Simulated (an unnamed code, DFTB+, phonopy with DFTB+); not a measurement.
## AgI (Iodargyrite): cheap methods against DFT phonons

What does a cheap method lose on the vibrations of AgI (Iodargyrite)?

Method: DFT PBE, scalar-relativistic, plane waves, PAW (first level), in the unnamed code.

The database entry behind the starting cell is an old determination (1935), so it need not match the best structure at ambient conditions.

## 1. The structure

Symmetry: P6_3mc, No. 186, hexagonal system. The conventional cell has a = 4.590 Å, b = 4.590 Å, c = 7.520 Å, α = 90.00°, β = 90.00°, γ = 120.00°. Nearest to Ag lie 4 I at 2.78 to 2.82 Å. I has 4 Ag at 2.78 to 2.82 Å nearest. Farther neighbours and most contacts between anions are not listed.

## 2. A probe with smearing

A cheap run with smearing and empty bands tells whether the crystal has a gap, which sets the smearing width and the k meshes later on.

input.yaml reads:

```yaml
crystal:
  lattice:
    - [4.59, 0.0, 0.0]
    - [-2.295, 3.9750566, 0.0]
    - [0.0, 0.0, 7.52]
  atoms:
    - { symbol: Ag, position: [0.66666667, 0.33333333, 0.63] }
    - { symbol: Ag, position: [0.33333333, 0.66666667, 0.13] }
    - { symbol: I, position: [0.66666667, 0.33333333, 0.0] }
    - { symbol: I, position: [0.33333333, 0.66666667, 0.5] }
kpoints:
  mp_grid: { grid: [6, 6, 4] }
hamiltonian:
  xc: pbe
scf:
  occupations: { method: gaussian, width: 0.1 }
output:
  forces: true
  stress: true
  eigenvalues: true
```

Launch:

```bash
$ dft run input.yaml --threads 2 --pin off --max-ram 5120MiB --backend cpu --events-out ev --progress --plain --runs-dir out
```

Numbers of over 12 decimals in the logs are rounded to 6 here.

What it wrote:

```text
Engine: dft, x86_64-unknown-linux-gnu
Pseudopotentials: kind: paw
Pseudopotential: Ag, paw, valence charge 19, recommended cutoff 420 eV (normal), Ag.paw
Pseudopotential: I, paw, valence charge 17, recommended cutoff 420 eV (normal), I.paw
Functional definition: PBE
  parameter kappa = 0.804
  parameter beta = 0.066725
  exchange = pbe_x(kappa = kappa, mu = beta*pi^2/3)
  correlation = pbe_c(beta = beta)
Crystal: 4 atoms, lattice volume = 137.206 Å³
Basis set: ecut = 420 eV, 2731 PW (Γ), exchange–correlation on 64×64×108 points (8 copies of the dense FFT grid, shifted against one another)
Bands: 44, of which v1, the nominal top of the filled ones, is band 36 counted from 1 (35 counted from 0)
Symmetry: 12 space group operations
Space group: P63mc (ITA 186), of the structure as read, at distance tolerance 5.2e-5 Å
k-points: 21 of 144 (time reversal used)
[...]
Σ components = -30207.962919   (vs F -30207.962919, Δ=0.00e0)
--- Forces (eV/Å), atoms counted from 1 ---
  atom   1  Ag     0.00000000     0.00000000    -0.08159243
  atom   2  Ag     0.00000000    -0.00000000    -0.08159243
  atom   3  I      0.00000000     0.00000000     0.08163537
  atom   4  I      0.00000000    -0.00000000     0.08163537
  max |Σ_I F_I| component: 8.59e-5 eV/Å
--- Stress (GPa, compression-positive) ---
        1.622535       0.000000       0.000000
       -0.000000       1.622535      -0.000000
        0.000000      -0.000000       2.238031
  P = ⅓ Tr σ = 1.8277 GPa (18.277 kbar)
--- Band table (eV; the first three rows and the last of 21) ---
  k-point 0: bands = [... 32 lower, 6.0271, 6.7386, 6.7733, 6.7733, 8.1489, 9.4684, 12.5603, 12.5603, ... 3 higher]
  k-point 1: bands = [... 32 lower, 6.1307, 6.1307, 6.6575, 6.6575, 8.8169, 9.5123, 12.3569, 12.6314, ... 3 higher]
  k-point 2: bands = [... 32 lower, 6.3881, 6.3881, 6.3881, 6.3881, 9.4640, 9.4640, 12.4531, 12.4531, ... 3 higher]
  k-point 20: bands = [... 32 lower, 4.8766, 4.8766, 5.6468, 5.6468, 10.7069, 10.7069, 12.4421, 12.4421, ... 3 higher]
[key lines of the parts left out:]
SCF converged after 7 iterations
Free energy (F): -30207.962919 eV
Fermi energy:    7.463599 eV
```

Run time: 3.4 s. Hardware: 2 threads of Intel Xeon 6975P-C (Granite Rapids), shared host; peak memory 0.47 GiB; 5.8 s of CPU time.

Worked out from the results:

| Property | Result |
| --- | --- |
| pressure | 1.828 GPa |
| gap on the k-mesh | 1.376 eV |
| volume per atom | 34.30 Å³ |

A gap of 1.4 eV opens on this mesh, so the crystal is taken as an insulator; the start stands at 1.8 GPa.

## 3. Relaxing the cell and atoms

Harmonic phonons need atoms free of forces, and the cell at zero pressure is wanted, so the reference level first brings cell and atoms to rest.

Changes to input.yaml since step 2:

```diff
@@ -15,3 +15,3 @@
 scf:
-  occupations: { method: gaussian, width: 0.1 }
+  occupations: { method: gaussian, width: 0.02 }
 output:
@@ -20 +20,6 @@
   eigenvalues: true
+relax:
+  adjacent_minimum: "off"
+  f_tol: 0.005
+  max_steps: 80
+  cell: { stress_tol: 0.05 }
```

What it wrote:

```text
[...]
Crystal: 4 atoms, lattice volume = 137.206 Å³
Basis set: ecut = 420 eV, 2731 PW (Γ), exchange–correlation on 64×64×108 points (8 copies of the dense FFT grid, shifted against one another)
Bands: 44, of which v1, the nominal top of the filled ones, is band 36 counted from 1 (35 counted from 0)
Symmetry: 12 space group operations
[...]
k-points: 21 of 144 (time reversal used)
[...]
SCF iter   1: F=—  HF=-30207.962028 eV  |F-HF|=—  |Δ(HF+E_count)|=         —  Δρ=9.41e-4  dr2=2.08e-3  ethr=1.77e-3  ⟨swp⟩=8.1  Hψ=4077  notcnv=0  defer=2
[...]
SCF iter   7: F=-30207.962919 eV  HF=-30207.962919 eV  |F-HF|=3.07e-8  |Δ(HF+E_count)|=   3.53e-7  Δρ=6.38e-6  dr2=6.57e-8  ethr=1.39e-10  ⟨swp⟩=10.8  Hψ=4197  notcnv=0
SCF 1 converged in 7 iterations: F = -30207.962919 eV  dr2 = 6.57e-8
[...]
relax step   1: F+E_penalty+E_count = -30207.96291881 eV  Δ(F+E_penalty+E_count) = +0.000e0 eV  max|allowed force component| = 8.161e-2 eV/Å  Δτ_max = 0.0000 Å  P = +1.828 GPa  Ω = 137.206 Å³  (7 SCF iters, dr2 threshold 1.00e-7 eV, accepted)
[...]
relax step   2: F+E_penalty+E_count = -30208.00726865 eV  Δ(F+E_penalty+E_count) = -4.435e-2 eV  max|allowed force component| = 1.897e-2 eV/Å  Δτ_max = 0.0080 Å  P = -0.262 GPa  Ω = 147.253 Å³  energy of the carried Pulay correction = -1.904e-3 eV  (7 SCF iters, dr2 threshold 4.00e-7 eV, accepted)
[...]
relax step   4: F+E_penalty+E_count = -30208.00916480 eV  Δ(F+E_penalty+E_count) = -2.204e-4 eV  max|allowed force component| = 1.489e-3 eV/Å  Δτ_max = 0.0064 Å  P = -0.002 GPa  Ω = 145.744 Å³  energy of the carried Pulay correction = -1.632e-3 eV  (6 SCF iters, dr2 threshold 8.92e-9 eV, accepted)
[...]
relax step   5: F+E_penalty+E_count = -30208.01057597 eV  Δ(F+E_penalty+E_count) = -1.411e-3 eV  max|allowed force component| = 1.486e-3 eV/Å  Δτ_max = 0.0000 Å  P = -0.012 GPa  Ω = 145.744 Å³  stress off target by 1.38e-2 GPa  SCF on the basis re-selected at this cell (its energy is not comparable with the rows above)  (8 SCF iters)
basis re-selected at this cell: Δ(F+E_penalty+E_count) = -1.411e-3 eV, ΔP = -0.010 GPa vs the last step (what re-selecting the basis moved, of the pressure what is left beyond the Pulay correction that the steps carried, after the strain that the cell walked since its last selection, with what the two solves' SCF thresholds leave and, on support functions, any second-order correction that the steps lacked; it is no m [...]
SCF converged after 8 iterations
Free energy (F): -30208.010576 eV
[...]
Internal energy: -30208.010576 eV  (E = F + TS)
E sigma→0 (E₀):  -30208.010576 eV
Fermi energy:    6.600078 eV
[...]
--- Forces (eV/Å), atoms counted from 1 ---
  atom   1  Ag     0.00000000     0.00000000    -0.00148599
  atom   2  Ag     0.00000000    -0.00000000    -0.00148599
  atom   3  I      0.00000000     0.00000000     0.00148585
  atom   4  I      0.00000000    -0.00000000     0.00148585
  max |Σ_I F_I| component: 2.69e-7 eV/Å
--- Stress (GPa, compression-positive) ---
       -0.013837       0.000000       0.000000
        0.000000      -0.013837       0.000000
        0.000000       0.000000      -0.007889
  P = ⅓ Tr σ = -0.0119 GPa (-0.119 kbar)
--- Band table (eV; the first three rows and the last of 21) ---
  k-point 0: bands = [... 32 lower, 5.2822, 5.8594, 5.9167, 5.9167, 7.2833, 8.5906, 11.7798, 11.7798, ... 4 higher]
  k-point 1: bands = [... 32 lower, 5.3713, 5.3713, 5.8194, 5.8194, 7.9027, 8.6295, 11.5679, 11.8442, ... 4 higher]
  k-point 2: bands = [... 32 lower, 5.5913, 5.5913, 5.5913, 5.5913, 8.5520, 8.5520, 11.5695, 11.5695, ... 4 higher]
  k-point 20: bands = [... 32 lower, 4.1948, 4.1948, 4.9071, 4.9071, 9.8281, 9.8281, 11.6899, 11.6899, ... 4 higher]
--- Relaxed structure (4 steps of the walk, 4 accepted, 1 SCFs on fresh bases) ---
  F+E_penalty+E_count = -30208.01057597 eV   max|allowed force component| = 1.486e-3 eV/Å   (the final SCF, on the basis selected at the relaxed cell)
  cell:  # Å, volume = 145.7441 Å³
    - [4.685864, 0.0, 0]
    - [-2.342932, 4.058077, 0]
    - [0, 0, 7.664453]
  atoms:
    - { symbol: Ag, position: [0.666667, 0.333333, 0.627657] }
    - { symbol: Ag, position: [0.333333, 0.666667, 0.127657] }
    - { symbol: I, position: [0.666667, 0.333333, 0.00234268] }
    - { symbol: I, position: [0.333333, 0.666667, 0.502343] }
```

Wall time 15 s (2 threads); peak memory 0.5 GiB.

The steps of the relaxation:

| step | energy less that of the first step (eV) | largest force component (eV/Å) | pressure (GPa) | volume (Å³) |
| --- | --- | --- | --- | --- |
| 1 | 0.0000 | 0.0816 | 1.83 | 137.21 |
| 2 | -0.0444 | 0.0190 | -0.26 | 147.25 |
| 3 | -0.0460 | 0.0119 | -0.04 | 145.94 |
| 4 | -0.0462 | 0.0015 | 0.00 | 145.74 |
| 5* | -0.0477 | 0.0015 | -0.01 | 145.74 |

Relaxation steps marked * repeat the geometry before them on a plane-wave basis chosen anew for their cell, so energy and pressure can jump there.

Forces are held to the 12 operations that the run works with; a distortion that breaks them can't arise in this run.

| conventional cell, symmetrised | before | after | change |
| --- | --- | --- | --- |
| a (Å) | 4.590 | 4.686 | +2.1 % |
| b (Å) | 4.590 | 4.686 | +2.1 % |
| c (Å) | 7.520 | 7.664 | +1.9 % |
| volume (Å³/atom) | 34.30 | 36.44 | +6.2 % |

The atoms that moved most (Å, as changes of fractional coordinates times the final cell):

| atom | dx | dy | dz | length |
| --- | --- | --- | --- | --- |
| I4 | 0.000 | 0.000 | 0.018 | 0.018 |
| Ag2 | 0.000 | 0.000 | -0.018 | 0.018 |
| Ag1 | 0.000 | 0.000 | -0.018 | 0.018 |
| I3 | 0.000 | 0.000 | 0.018 | 0.018 |

Numbers from this step:

```yaml
pressure: -0.01185 GPa
gap_on_the_k_mesh: 1.367 eV
volume_per_atom: 36.44 Å³
```

## 4. Tight relaxation

Linear response wants forces and stress near zero, so the relaxation is tightened. Mesh or smearing change with it, which can move the cell a little.

input.yaml reads:

```yaml
crystal:
  lattice:
    - [4.6858638619, 0.0, 0.0]
    - [-2.3429319309, 4.0580771431, 0.0]
    - [0.0, 0.0, 7.6644528787]
  atoms:
    - { symbol: Ag, position: [0.6666666667, 0.3333333333, 0.6276573195] }
    - { symbol: Ag, position: [0.3333333333, 0.6666666667, 0.1276573195] }
    - { symbol: I, position: [0.6666666667, 0.3333333333, 0.0023426805] }
    - { symbol: I, position: [0.3333333333, 0.6666666667, 0.5023426805] }
kpoints:
  mp_grid: { grid: [6, 6, 4] }
hamiltonian:
  xc: pbe
scf:
  occupations: { method: fixed }
output:
  forces: true
  stress: true
  eigenvalues: true
relax:
  adjacent_minimum: "off"
  f_tol: 0.001
  max_steps: 60
  cell: { stress_tol: 0.01 }
```

What it wrote:

```text
[...]
Crystal: 4 atoms, lattice volume = 145.744 Å³
Basis set: ecut = 420 eV, 2839 PW (Γ), exchange–correlation on 64×64×108 points (8 copies of the dense FFT grid, shifted against one another)
Bands: 44, of which v1, the nominal top of the filled ones, is band 36 counted from 1 (35 counted from 0)
Symmetry: 12 space group operations
[...]
k-points: 21 of 144 (time reversal used)
[...]
SCF iter   1: F=—  HF=-30208.009731 eV  |F-HF|=—  |Δ(HF+E_count)|=         —  Δρ=9.19e-4  dr2=2.23e-3  ethr=1.77e-3  ⟨swp⟩=5.2  Hψ=3093  notcnv=0  defer=123
[...]
SCF iter   8: F=-30208.010576 eV  HF=-30208.010576 eV  |F-HF|=6.70e-9  |Δ(HF+E_count)|=   7.56e-8  Δρ=1.75e-6  dr2=4.65e-9  ethr=1.39e-10  ⟨swp⟩=5.4  Hψ=3385  notcnv=0
SCF 1 converged in 8 iterations: F = -30208.010576 eV  dr2 = 4.65e-9
[...]
relax step   1: F+E_penalty+E_count = -30208.01057597 eV  Δ(F+E_penalty+E_count) = +0.000e0 eV  max|allowed force component| = 1.483e-3 eV/Å  Δτ_max = 0.0000 Å  P = -0.012 GPa  Ω = 145.744 Å³  (8 SCF iters, dr2 threshold 1.00e-7 eV, accepted)
[...]
relax step   2: F+E_penalty+E_count = -30208.01059247 eV  Δ(F+E_penalty+E_count) = -1.650e-5 eV  max|allowed force component| = 6.312e-4 eV/Å  Δτ_max = 0.0003 Å  P = +0.001 GPa  Ω = 145.675 Å³  energy of the carried Pulay correction = +1.296e-5 eV  (5 SCF iters, dr2 threshold 4.80e-10 eV, accepted)
[...]
relax step   3: F+E_penalty+E_count = -30208.01058607 eV  Δ(F+E_penalty+E_count) = +6.399e-6 eV  max|allowed force component| = 6.308e-4 eV/Å  Δτ_max = 0.0000 Å  P = +0.001 GPa  Ω = 145.675 Å³  stress off target by 1.28e-3 GPa  SCF on the basis re-selected at this cell (its energy is not comparable with the rows above)  (6 SCF iters)
basis re-selected at this cell: Δ(F+E_penalty+E_count) = +6.399e-6 eV, ΔP = +0.000 GPa vs the last step (what re-selecting the basis moved, of the pressure what is left beyond the Pulay correction that the steps carried, after the strain that the cell walked since its last selection, with what the two solves' SCF thresholds leave and, on support functions, any second-order correction that the steps lacked; it is no m [...]
SCF converged after 6 iterations
Free energy (F): -30208.010586 eV
[...]
Internal energy: -30208.010586 eV  (E = F + TS)
E sigma→0 (E₀):  -30208.010586 eV
Fermi energy:    5.923429 eV
[...]
--- Forces (eV/Å), atoms counted from 1 ---
  atom   1  Ag     0.00000000    -0.00000000    -0.00063082
  atom   2  Ag    -0.00000000     0.00000000    -0.00063082
  atom   3  I      0.00000000     0.00000000     0.00063080
  atom   4  I     -0.00000000     0.00000000     0.00063080
  max |Σ_I F_I| component: 4.58e-8 eV/Å
--- Stress (GPa, compression-positive) ---
        0.000176       0.000000       0.000000
        0.000000       0.000176       0.000000
        0.000000       0.000000       0.001280
  P = ⅓ Tr σ = 0.0005 GPa (0.005 kbar)
--- Band table (eV; the first three rows and the last of 21) ---
  k-point 0: bands = [... 32 lower, 5.2888, 5.8656, 5.9234, 5.9234, 7.2900, 8.5962, 11.7856, 11.7856, ... 4 higher]
  k-point 1: bands = [... 32 lower, 5.3779, 5.3779, 5.8261, 5.8261, 7.9095, 8.6354, 11.5737, 11.8500, ... 4 higher]
  k-point 2: bands = [... 32 lower, 5.5980, 5.5980, 5.5980, 5.5980, 8.5586, 8.5586, 11.5757, 11.5757, ... 4 higher]
  k-point 20: bands = [... 32 lower, 4.1996, 4.1996, 4.9129, 4.9129, 9.8352, 9.8352, 11.6966, 11.6966, ... 4 higher]
--- Relaxed structure (2 steps of the walk, 2 accepted, 1 SCFs on fresh bases) ---
[...]
cell:  # Å, volume = 145.6746 Å³
    - [4.685157, -2.886308193093785e-11, 0]
    - [-2.342578, 4.057465, 0]
    - [1.2578603143890806e-19, 0, 7.663106]
  atoms:
    - { symbol: Ag, position: [0.666667, 0.333333, 0.627623] }
    - { symbol: Ag, position: [0.333333, 0.666667, 0.127623] }
    - { symbol: I, position: [0.666667, 0.333333, 0.00237741] }
    - { symbol: I, position: [0.333333, 0.666667, 0.502377] }
```

It took 9.6 s on 2 threads; peak memory 0.5 GiB.

Little changed from the start: no atom moved by 0.005 Å and no cell edge by 0.1 %.

Worked out from the results:

| Property | Result |
| --- | --- |
| pressure | 5.44e-4 GPa |
| volume per atom | 36.42 Å³ |

The pressure is down to 5.4e-4 GPa, small enough for phonons.

(Continued in part 2 of 4.)

[Host names and launcher messages were left out of these logs when they were recorded.]

[Logs are printed without paths, hosts, clocks, repeated set-up lines and the standing remarks that a program may print on its own settings, such as how far it seeks lower states.]

[Hosts, paths, dates, database ids (printed as entryN), source tags and the programs' standing remarks are cut or masked in the printed files.]
